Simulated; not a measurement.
**R-3 (COD entry) BaTiB2O6, displaced supercell (120 atoms): repeated cells from small to large**

Wanted: cost and convergence against size for R-3 (COD entry) BaTiB2O6, displaced supercell (120 atoms).

Method: Kohn-Sham DFT, PBE, PAW (set soft_2), plane waves.

## Step 1: The starting structure

The cell holds 120 atoms: 12 Ba, 12 Ti, 24 B and 72 O. Its edges and angles: a = 10.041 Å, b = 10.085 Å, c = 16.384 Å, α = 90.0°, β = 90.0°, γ = 120.4°. It derives from BaTiB2O6 (R-3, COD entry), repeated 2×2×1. R-3 (COD entry) BaTiB2O6 (cell 5.021, 5.021, 16.38, 90, 90, 120), 2 x 2 x 1 conventional cells, xy shear strain -1 %; every coordinate displaced by a Gaussian of 0.03 Å.

Limits known from the start: No spin–orbit coupling is included, so levels derived from the heavy atoms are approximate.

## Step 2: Plane waves, typed cell on a dense mesh

The typed cell on a k-mesh is the yardstick: it samples like Γ on the cell repeated as often as the mesh has points along each axis. Its own convergence isn't tested.

Contents of input.yaml:

```yaml
crystal:
  lattice:
    - [10.041, -0.0502, 0.0]
    - [-5.06398, 8.72086, 0.0]
    - [0.0, 0.0, 16.3844]
  atoms:
    - { symbol: Ba, position: [0.99904, 0.0017, 0.99949] }
    - { symbol: Ba, position: [0.33048, 0.1628, 0.33367] }
    - { symbol: Ba, position: [0.17168, 0.33599, 0.66781] }
    - { symbol: Ti, position: [0.16829, 0.33433, 0.16332] }
    - { symbol: Ti, position: [0.5022, 0.9994, 0.49926] }
    - { symbol: Ti, position: [0.33218, 0.1672, 0.83365] }
    - { symbol: B, position: [0.00061, 0.00057, 0.23553] }
    - { symbol: B, position: [0.33484, 0.16632, 0.56772] }
    - { symbol: B, position: [0.16503, 0.33363, 0.89918] }
    - { symbol: B, position: [0.99479, 0.99404, 0.7659] }
    - { symbol: B, position: [0.32932, 0.16687, 0.10212] }
    - { symbol: B, position: [0.16767, 0.33453, 0.43069] }
    - { symbol: O, position: [0.06168, 0.15703, 0.23656] }
    - { symbol: O, position: [0.34619, 0.40365, 0.23684] }
    - { symbol: O, position: [0.09173, 0.43074, 0.23787] }
    - { symbol: O, position: [0.39427, 0.31858, 0.5707] }
    - { symbol: O, position: [0.17803, 0.07759, 0.57011] }
    - { symbol: O, position: [0.43383, 0.10698, 0.56758] }
    - { symbol: O, position: [0.22262, 0.48389, 0.90617] }
    - { symbol: O, position: [0.00506, 0.23363, 0.90752] }
    - { symbol: O, position: [0.25316, 0.26557, 0.90146] }
    - { symbol: O, position: [0.43646, 0.34986, 0.76194] }
    - { symbol: O, position: [0.15666, 0.09201, 0.76502] }
    - { symbol: O, position: [0.4145, 0.06809, 0.76179] }
    - { symbol: O, position: [0.27338, 0.01046, 0.09569] }
    - { symbol: O, position: [0.4831, 0.25241, 0.10087] }
    - { symbol: O, position: [0.24311, 0.23023, 0.09425] }
    - { symbol: O, position: [0.10271, 0.17332, 0.42971] }
    - { symbol: O, position: [0.32268, 0.42361, 0.42548] }
    - { symbol: O, position: [0.07497, 0.39637, 0.42712] }
    - { symbol: Ba, position: [0.99824, 0.50051, 0.99661] }
    - { symbol: Ba, position: [0.33549, 0.66594, 0.3344] }
    - { symbol: Ba, position: [0.17097, 0.83566, 0.66709] }
    - { symbol: Ti, position: [0.16772, 0.83328, 0.16329] }
    - { symbol: Ti, position: [0.49462, 0.49975, 0.50005] }
    - { symbol: Ti, position: [0.32842, 0.66398, 0.83346] }
    - { symbol: B, position: [0.99995, 0.49273, 0.23387] }
    - { symbol: B, position: [0.3325, 0.66449, 0.56812] }
    - { symbol: B, position: [0.16606, 0.82731, 0.90004] }
    - { symbol: B, position: [0.99728, 0.49924, 0.76295] }
    - { symbol: B, position: [0.32727, 0.6687, 0.0986] }
    - { symbol: B, position: [0.16434, 0.82879, 0.43299] }
    - { symbol: O, position: [0.06092, 0.65559, 0.23629] }
    - { symbol: O, position: [0.3429, 0.91025, 0.23752] }
    - { symbol: O, position: [0.09577, 0.93716, 0.23477] }
    - { symbol: O, position: [0.39333, 0.8204, 0.56906] }
    - { symbol: O, position: [0.17552, 0.57037, 0.56853] }
    - { symbol: O, position: [0.43195, 0.60567, 0.57074] }
    - { symbol: O, position: [0.23334, 0.99365, 0.90202] }
    - { symbol: O, position: [0.01137, 0.74084, 0.90268] }
    - { symbol: O, position: [0.25621, 0.76918, 0.90333] }
    - { symbol: O, position: [0.43456, 0.8472, 0.76655] }
    - { symbol: O, position: [0.154, 0.5935, 0.76181] }
    - { symbol: O, position: [0.40186, 0.56181, 0.76087] }
    - { symbol: O, position: [0.26521, 0.5083, 0.10116] }
    - { symbol: O, position: [0.49176, 0.76057, 0.098] }
    - { symbol: O, position: [0.23644, 0.72992, 0.09534] }
    - { symbol: O, position: [0.10086, 0.67488, 0.42722] }
    - { symbol: O, position: [0.321, 0.92842, 0.428] }
    - { symbol: O, position: [0.06915, 0.89235, 0.4318] }
    - { symbol: Ba, position: [0.49825, 0.9983, 0.99985] }
    - { symbol: Ba, position: [0.83433, 0.166, 0.33621] }
    - { symbol: Ba, position: [0.66404, 0.3366, 0.66809] }
    - { symbol: Ti, position: [0.66971, 0.34047, 0.16543] }
    - { symbol: Ti, position: [0.00447, 0.00395, 0.4991] }
    - { symbol: Ti, position: [0.83858, 0.16907, 0.8339] }
    - { symbol: B, position: [0.4989, 0.00135, 0.23466] }
    - { symbol: B, position: [0.83297, 0.1677, 0.56886] }
    - { symbol: B, position: [0.66143, 0.32586, 0.90009] }
    - { symbol: B, position: [0.50427, 0.99733, 0.76398] }
    - { symbol: B, position: [0.83353, 0.16221, 0.09787] }
    - { symbol: B, position: [0.66703, 0.33127, 0.43183] }
    - { symbol: O, position: [0.56491, 0.1585, 0.23955] }
    - { symbol: O, position: [0.84211, 0.40698, 0.23646] }
    - { symbol: O, position: [0.59234, 0.43456, 0.23761] }
    - { symbol: O, position: [0.89532, 0.32261, 0.5693] }
    - { symbol: O, position: [0.67298, 0.0693, 0.56885] }
    - { symbol: O, position: [0.92169, 0.09296, 0.56856] }
    [... 36 atom lines left out ...]
    - { symbol: O, position: [0.76992, 0.50747, 0.09739] }
    - { symbol: O, position: [0.99431, 0.75976, 0.09865] }
    - { symbol: O, position: [0.74416, 0.73779, 0.09792] }
    - { symbol: O, position: [0.60596, 0.67435, 0.43012] }
    - { symbol: O, position: [0.82763, 0.93219, 0.43369] }
    - { symbol: O, position: [0.57417, 0.89575, 0.43359] }
kpoints:
  mp_grid: { grid: [3, 3, 2] }
hamiltonian:
  xc: pbe
scf:
  occupations: { method: fermi_dirac, width: 0.05 }
output:
  forces: true
  stress: true
  populations: true
  dos:
    method: { smearing: { sigma: 0.1 } }
    de: 0.1
    projected: { site_lists: { B: [B], Ba: [Ba], O: [O], Ti: [Ti] } }
  eigenvalues: true
```

Run with:

```bash
dft run input.yaml --threads 32 --pin off --max-ram 92160MiB --backend cuda --events-out ev --progress --plain --runs-dir out --max-vram 78GiB
```

Numbers of over 12 decimals in the logs are rounded to 6 here.

The log of the run:

```text
Engine: dft, aarch64-unknown-linux-gnu
Pseudopotentials: kind: paw
Pseudopotential: Ba, paw, valence charge 10, recommended cutoff 420 eV (normal), Ba.paw
Pseudopotential: Ti, paw, valence charge 12, recommended cutoff 420 eV (normal), Ti.paw
Pseudopotential: B, paw, valence charge 3, recommended cutoff 420 eV (normal), B.paw
Pseudopotential: O, paw, valence charge 6, recommended cutoff 420 eV (normal), O.paw
[... 5 lines on functional and potentials left out ...]
device memory: the entry about to start is reckoned to put 56.8 GiB on a device that reports 182.5 GiB free (of which the cap on the GPU budget leaves the run 78.0 GiB)
GPU FFT provider: cuFFT
GPU libraries: cuBLAS 13.8.1, cuFFT 12.4.0, cuSOLVER 12.3.2
GPU matrix products: emulated (plane waves: as basis.precision tells), large ones in fixed point in workspaces of 1.00 GiB
Crystal: 120 atoms, lattice volume = 1430.554 Å³
Basis set: ecut = 420 eV, 27917 PW (Γ), exchange–correlation on 144×144×240 points (8 copies of the dense FFT grid, shifted against one another)
Bands: 504, of which v1, the nominal top of the filled ones, is band 384 counted from 1 (383 counted from 0)
Symmetry: 1 space group operations
Space group: P1 (ITA 1), of the structure as read, at distance tolerance 1.1e-4 Å
k-points: 10 of 18 (time reversal used)
[... 9 lines on functional and potentials left out ...]
Initial density: superposition of atomic densities (neutral atoms: chi_scale 0, normalization atom), corrected by the library's trained network
Initial wavefunctions: pseudopotential atomic-orbital guess
GPU buffer pool allocated for 622080 grid points (all kernels)
GPU transforms: local potential and band sums: pruned to the plane-wave sphere, on 72×72×120
Functional: x = pbe(κ = 0.804, μ = 0.219515), c = pbe(β = 0.066725)
SCF iter   1: F=—  HF=-146142.247311 eV  |F-HF|=—  |Δ(HF+E_count)|=         —  Δρ=2.36e-3  dr2=5.86e-2  ethr=1.77e-3  ⟨swp⟩=6.0  Hψ=21964  notcnv=0  defer=652
preconditioner: auto → Resta (q_TF=auto, 2.460 Å⁻¹)  ε∞=4.7  [insulator: Δε(μ)=1.900 eV  Ē_g=13.072 eV  σ=0.050 eV  W_gap=1.00  n_scr=368 (ndim 8)  ℏωp=25.1 eV  f_vac=0.035  D(μ)=0.00/eV (n_scr^D=0)  ε∞_Penn≈4.7]
SCF iter   2: F=—  HF=-146142.257745 eV  |F-HF|=—  |Δ(HF+E_count)|=   1.04e-2  Δρ=1.24e-3  dr2=1.76e-2  ethr=7.63e-6  ⟨swp⟩=2.0  Hψ=9673  notcnv=0  defer=777
SCF iter   3: F=—  HF=-146142.269001 eV  |F-HF|=—  |Δ(HF+E_count)|=   1.13e-2  Δρ=6.18e-4  dr2=7.31e-3  ethr=2.29e-6  ⟨swp⟩=2.2  Hψ=7829  notcnv=0  defer=777
SCF iter   4: F=—  HF=-146142.267485 eV  |F-HF|=—  |Δ(HF+E_count)|=   1.52e-3  Δρ=1.92e-4  dr2=9.39e-4  ethr=9.51e-7  ⟨swp⟩=2.6  Hψ=8850  notcnv=0  defer=780
SCF iter   5: F=—  HF=-146142.265515 eV  |F-HF|=—  |Δ(HF+E_count)|=   1.97e-3  Δρ=1.27e-4  dr2=2.89e-4  ethr=1.22e-7  ⟨swp⟩=2.0  Hψ=7987  notcnv=0  defer=780
SCF iter   6: F=—  HF=-146142.265466 eV  |F-HF|=—  |Δ(HF+E_count)|=   4.90e-5  Δρ=4.80e-5  dr2=3.39e-5  ethr=3.76e-8  ⟨swp⟩=2.0  Hψ=7811  notcnv=0  defer=780
SCF iter   7: F=—  HF=-146142.269189 eV  |F-HF|=—  |Δ(HF+E_count)|=   3.72e-3  Δρ=2.03e-5  dr2=5.09e-6  ethr=4.41e-9  ⟨swp⟩=2.0  Hψ=8676  notcnv=0  defer=801
SCF iter   8: F=—  HF=-146142.269191 eV  |F-HF|=—  |Δ(HF+E_count)|=   2.21e-6  Δρ=8.67e-6  dr2=1.02e-6  ethr=6.63e-10  ⟨swp⟩=2.0  Hψ=7912  notcnv=0  defer=801
SCF iter   9: F=—  HF=-146142.269191 eV  |F-HF|=—  |Δ(HF+E_count)|=   3.58e-7  Δρ=4.68e-6  dr2=3.20e-7  ethr=1.33e-10  ⟨swp⟩=2.0  Hψ=7816  notcnv=0  defer=801
SCF iter  10: F=-146142.269191 eV  HF=-146142.269191 eV  |F-HF|=1.55e-8  |Δ(HF+E_count)|=   4.73e-8  Δρ=1.18e-6  dr2=1.64e-8  ethr=1.30e-11  ⟨swp⟩=14.0  Hψ=33781  notcnv=0
SCF 1 converged in 10 iterations: F = -146142.269191 eV  dr2 = 1.64e-8
  greatest PAW one-centre occupation: 0.999 electrons in one spin orbital (limit 2), on the Ti atom at site 64 (counted from 0), in its partial waves of l = 0
SCF converged after 10 iterations
Free energy (F): -146142.269191 eV
Harris-Foulkes:  -146142.269191 eV  (|F-HF|=1.55e-8)
Internal energy: -146142.269191 eV  (E = F + TS)
E sigma→0 (E₀):  -146142.269191 eV
Entropy (-TS):   -0.000000 eV (-0.000 meV/atom)
Fermi energy:    8.219127 eV
--- Per-component energies (eV) ---
  E_band       = -3834.382219
  E_kinetic    = 19241.711623
  E_local      = -48782.080505  (includes V_loc(G=0)·N_el)
  E_nonlocal   = 4460.502193
  E_hartree    = 18594.695627
  E_xc         = -9310.765547
  E_vxc        = -10836.054246  (∫ρ·V_xc dr)
  E_paw        = -88555.715392  (= ΣΔE_a)
  E_vpaw       = -5108.035747  (= ΣTr[D̂ρ^β])
  E_aug_tail   = 0.183197  (compensation charges beyond the density's cutoff)
  E_ewald      = -41790.800387
  E_smearing   = -0.000000  (= −TS)
  E_closure    = 0.000000  (closes the sum)
  Σ components = -146142.269191   (vs F -146142.269191, Δ=0.00e0)
--- Forces (eV/Å), atoms counted from 1 ---
[... 120 lines of forces left out ...]
  max |Σ_I F_I| component: 1.56e-5 eV/Å
--- Stress (GPa, compression-positive) ---
        7.476623       1.614897       0.159388
        1.614868       7.489096       0.239618
        0.159391       0.239618       5.162582
  P = ⅓ Tr σ = 6.7094 GPa (67.094 kbar)
--- Band table (eV; the first three rows and the last of 10) ---
--- Löwdin populations: 120 sites ---
  site symbol       q [e]
[... 120 lines, one an atom, left out ...]
  spilling = 0.007637 (of n_electrons = 768.000000)
```

Wall time 6 s (1 × NVIDIA GB200 with 32 threads of Arm Neoverse V2, shared host); peak memory 4 GiB; 45 s of CPU time.

In the SCF lines HF is the Harris–Foulkes energy and dr2 the Hartree energy of the density residual, in eV; the loop may stop once dr2 is under the threshold and the program's other checks hold. Hψ counts applications of the Hamiltonian.

That memory is the host's; the program planned up to 56.8 GiB on the GPU. Forces of this run were stored rounded, and per-atom blocks of the log weren't kept.

Numbers from this run:

* free energy: -146142.2692 eV
* free energy per atom: -1217.8522 eV/atom
* SCF cycles: 10
* pressure: 6.709 GPa
* r.m.s. force component: 1.109 eV/Å
* longest force: 5.475 eV/Å
* Fermi energy: 8.219 eV
* gap (highest filled to lowest empty level): 1.7 eV
* spilling of the projection: 0.007637

The r.m.s. force component of 1.1 eV/Å sets the scale for the differences below.

## Step 3: Plane waves, 120 atoms

The typed cell is solved at Γ alone, the coarsest sampling of the series.

input.yaml, the sections that differ from step 2:

```yaml
kpoints:
  mp_grid: { grid: [1, 1, 1] }
output:
  forces: true
  eigenvalues: true
# crystal, hamiltonian, scf: as in step 2
```

Wall time 2.1 s (1 × NVIDIA GB200 with 32 threads); peak memory 1.4 GiB; 5.7 s of CPU time.

That memory is the host's; the program planned up to 4.7 GiB on the GPU.

It converged in 10 SCF cycles; the log is left out.

The energy lies 15.2 meV/atom above the dense-mesh reference.

## Step 4: Support functions, 120 atoms

The typed cell is solved at Γ alone, now in support functions.

This step: Kohn-Sham DFT, PBE, PAW (set soft_2), localised support functions (medium).

input.yaml, as its differences from that of step 3:

```diff
@@ -13,2 +13,4 @@
   occupations: { method: fermi_dirac, width: 0.05 }
+  eigensolver: { kind: { support_functions: { accuracy: medium } } }
+  max_iter: 150
 output:
```

The log of the run:

```text
Warning: scf.eigensolver.kind.support_functions: disabling space-group detection — the functions' gradient is summed over unrotated k-points, so no spatial operation reduces the k-mesh or symmetrises the density; time reversal is kept, so that k and −k are solved as one point where they differ and the mesh holds both, and exact exchange and, on two spinor components, a DFT+U term hold to it where the run has them: [...]
Warning: basis.ecutwfc = 464 eV, auto-derived: no grid that the accuracy of the support functions lays serves the files at the lower one that their records recommend; a deck with other species or settings can derive another value
settings of this run that can trade accuracy for cost: scf.eigensolver.kind.support_functions [...]
[...]
GPU FFT provider: cuFFT
GPU libraries: cuBLAS 13.8.1, cuFFT 12.4.0, cuSOLVER 12.3.2
[...]
Crystal: 120 atoms, lattice volume = 1430.554 Å³
Basis set: ecut = 464 eV, 32491 PW (Γ), exchange–correlation on 150×150×240 points (8 copies of the dense FFT grid, shifted against one another)
Bands: 461, of which v1, the nominal top of the filled ones, is band 384 counted from 1 (383 counted from 0)
Symmetry: 1 space group operations
k-points: 1
[...]
GPU buffer pool allocated for 675000 grid points (all kernels)
Eigensolver: Support functions (medium, 60×60×90 points, laid for a spacing of at most 0.183426 Å, radius 3.559399 Å, 1 species' potentials softened for the grid, 4 wholly corrected for its errors in the mean over positions, 4 with the egg-box correction, energy correction by stochastic trace)
[...]
SCF iter   1: F=—  HF=-146108.714225 eV  |F-HF|=—  |Δ(HF+E_count)|=         —  Δρ=7.64e-2  dr2=8.14e1  ethr=1.00e-1
[...]
SCF iter  12: F=—  HF=-146140.994806 eV  |F-HF|=—  |Δ(HF+E_count)|=   3.82e-3  Δρ=9.95e-6  dr2=5.13e-6  ethr=3.44e-9  κ⁻¹=7.5e-7(r=7)
SCF iter  13: F=-146140.998137 eV  HF=-146140.998138 eV  |F-HF|=1.00e-6  |Δ(HF+E_count)|=   3.33e-3  Δρ=6.41e-6  dr2=1.45e-6  ethr=6.68e-10
SCF 1 converged in 13 iterations: F = -146141.052397 eV  dr2 = 1.45e-6
[...]
SCF converged after 13 iterations
Stability not checked: this state was not tested for a lower state beside it, because the mixer in use, unlike msr1, does not test its closes by its own steps (another_mixer; see scf.mixing.algorithm and scf.lower_state_search)
Free energy (F): -146141.052397 eV
[...]
Internal energy: -146141.052396 eV  (E = F + TS)
E sigma→0 (E₀):  -146141.052397 eV
Entropy (-TS):   -0.000000 eV (-0.000 meV/atom)
Fermi energy:    8.215204 eV
[...]
Σ components = -146141.052397   (vs F -146141.052397, Δ=0.00e0)
--- Forces (eV/Å), atoms counted from 1 ---
[... 120 lines of forces left out ...]
  max |Σ_I F_I| component: 7.32e-3 eV/Å
--- Band table (eV) ---
[... left out ...]
```

Wall time 5.9 s (1 × NVIDIA GB200 with 32 threads); peak memory 1.1 GiB.

That memory is the host's; the program planned up to 4.7 GiB on the GPU.

The program notes that the band table was not solved further than the SCF left it and it switched symmetry off.

The energy lies 10.1 meV/atom above the dense-mesh reference, and 5.1 meV/atom below plane waves of the same size, an offset between the two bases that leaves the sampling error alike.

## Step 5: Plane waves, 480 atoms

The cell is repeated and solved at Γ in plane waves, whose cost grows towards the cube of the size.

This step: Kohn-Sham DFT, PBE, PAW (set soft_2), plane waves.

input.yaml, the sections that differ from step 4:

```yaml
crystal:
  lattice:
    - [10.041, -0.0502, 0.0]
    - [-5.06398, 8.72086, 0.0]
    - [0.0, 0.0, 16.3844]
  atoms:
    [... the 120 atom lines of step 2 ...]
  supercell: [2, 2, 1]
scf:
  occupations: { method: fermi_dirac, width: 0.05 }
# kpoints, hamiltonian, output: as in step 4
```

The log of the run:

```text
[...]
GPU FFT provider: cuFFT
GPU libraries: cuBLAS 13.8.1, cuFFT 12.4.0, cuSOLVER 12.3.2
[...]
Crystal: 480 atoms, lattice volume = 5722.215 Å³
Basis set: ecut = 420 eV, 111897 PW (Γ), exchange–correlation on 270×270×240 points (8 copies of the dense FFT grid, shifted against one another)
Bands: 2016, of which v1, the nominal top of the filled ones, is band 1536 counted from 1 (1535 counted from 0)
Symmetry: 4 space group operations
[...]
k-points: 1
[...]
GPU buffer pool allocated for 2187000 grid points (all kernels)
[...]
SCF iter   1: F=—  HF=-584568.947957 eV  |F-HF|=—  |Δ(HF+E_count)|=         —  Δρ=2.37e-3  dr2=2.36e-1  ethr=1.77e-3  ⟨swp⟩=6.0  Hψ=8814  notcnv=0  defer=242
[...]
SCF iter   3: F=—  HF=-584569.040482 eV  |F-HF|=—  |Δ(HF+E_count)|=   4.81e-2  Δρ=5.97e-4  dr2=2.75e-2  ethr=2.27e-6  ⟨swp⟩=7.0  Hψ=4759  notcnv=0  defer=92
automatic band count: iteration 3 solves 1780 bands in place of 2016: the levels show a gap, and the empty bands left out lie too high to hold charge; the band table lists the bands solved (type scf.n_extra_bands for more)
SCF iter   4: F=—  HF=-584569.025167 eV  |F-HF|=—  |Δ(HF+E_count)|=   1.53e-2  Δρ=1.87e-4  dr2=3.57e-3  ethr=8.95e-7  ⟨swp⟩=2.0  Hψ=3568  notcnv=0  defer=94
SCF iter   5: F=—  HF=-584569.024107 eV  |F-HF|=—  |Δ(HF+E_count)|=   1.06e-3  Δρ=1.30e-4  dr2=1.17e-3  ethr=1.16e-7  ⟨swp⟩=2.0  Hψ=3129  notcnv=0  defer=94
[...]
SCF iter   9: F=—  HF=-584569.037080 eV  |F-HF|=—  |Δ(HF+E_count)|=   1.38e-6  Δρ=4.44e-6  dr2=1.13e-6  ethr=1.24e-10  ⟨swp⟩=2.0  Hψ=3316  notcnv=0  defer=95
SCF iter  10: F=-584569.037080 eV  HF=-584569.037080 eV  |F-HF|=6.29e-8  |Δ(HF+E_count)|=   1.85e-7  Δρ=1.13e-6  dr2=5.85e-8  ethr=3.26e-12  ⟨swp⟩=12.0  Hψ=8755  notcnv=0
SCF 1 converged in 10 iterations: F = -584569.037080 eV  dr2 = 5.85e-8
[...]
SCF converged after 10 iterations
Free energy (F): -584569.037080 eV
[...]
Internal energy: -584569.037080 eV  (E = F + TS)
E sigma→0 (E₀):  -584569.037080 eV
Entropy (-TS):   -0.000000 eV (-0.000 meV/atom)
Fermi energy:    8.227310 eV
[...]
Σ components = -584569.037080   (vs F -584569.037080, Δ=0.00e0)
--- Forces (eV/Å), atoms counted from 1 ---
  atom   1  Ba     0.10947957    -0.09092070    -0.13266830
  atom   2  Ba     0.35431252     0.02549519    -0.17836656
  atom   3  Ba    -0.11011103    -0.49084404    -0.22629730
  atom   4  Ti     0.13746838    -0.81599337     1.85537429
  atom   5  Ti    -0.67670345     0.12386641    -0.49603064
  atom   6  Ti     0.18745089    -1.19624257    -0.87729503
  [... forces on the other 474 atoms ...]
  max |Σ_I F_I| component: 6.10e-5 eV/Å
--- Band table (eV) ---
[... left out ...]
```

Wall time 5.8 s (1 × NVIDIA GB200 with 32 threads); peak memory 1.8 GiB.

That memory is the host's; the program planned up to 26.8 GiB on the GPU.

The program repeats the typed cell 2×2×1 times, 480 atoms in all; totals in the log are those of the whole repeated cell, and force differences are taken after averaging over the copies of each atom.

The energy lies 0.0827 meV/atom above the dense-mesh reference.

[end of part 1 of 3]

[Logs are printed without paths, hosts, clocks, repeated set-up lines and the standing remarks that a program may print on its own settings, such as how far it seeks lower states.]

[Hosts, paths, dates, database ids (printed as entryN), source tags and the programs' standing remarks are cut or masked in the printed files.]
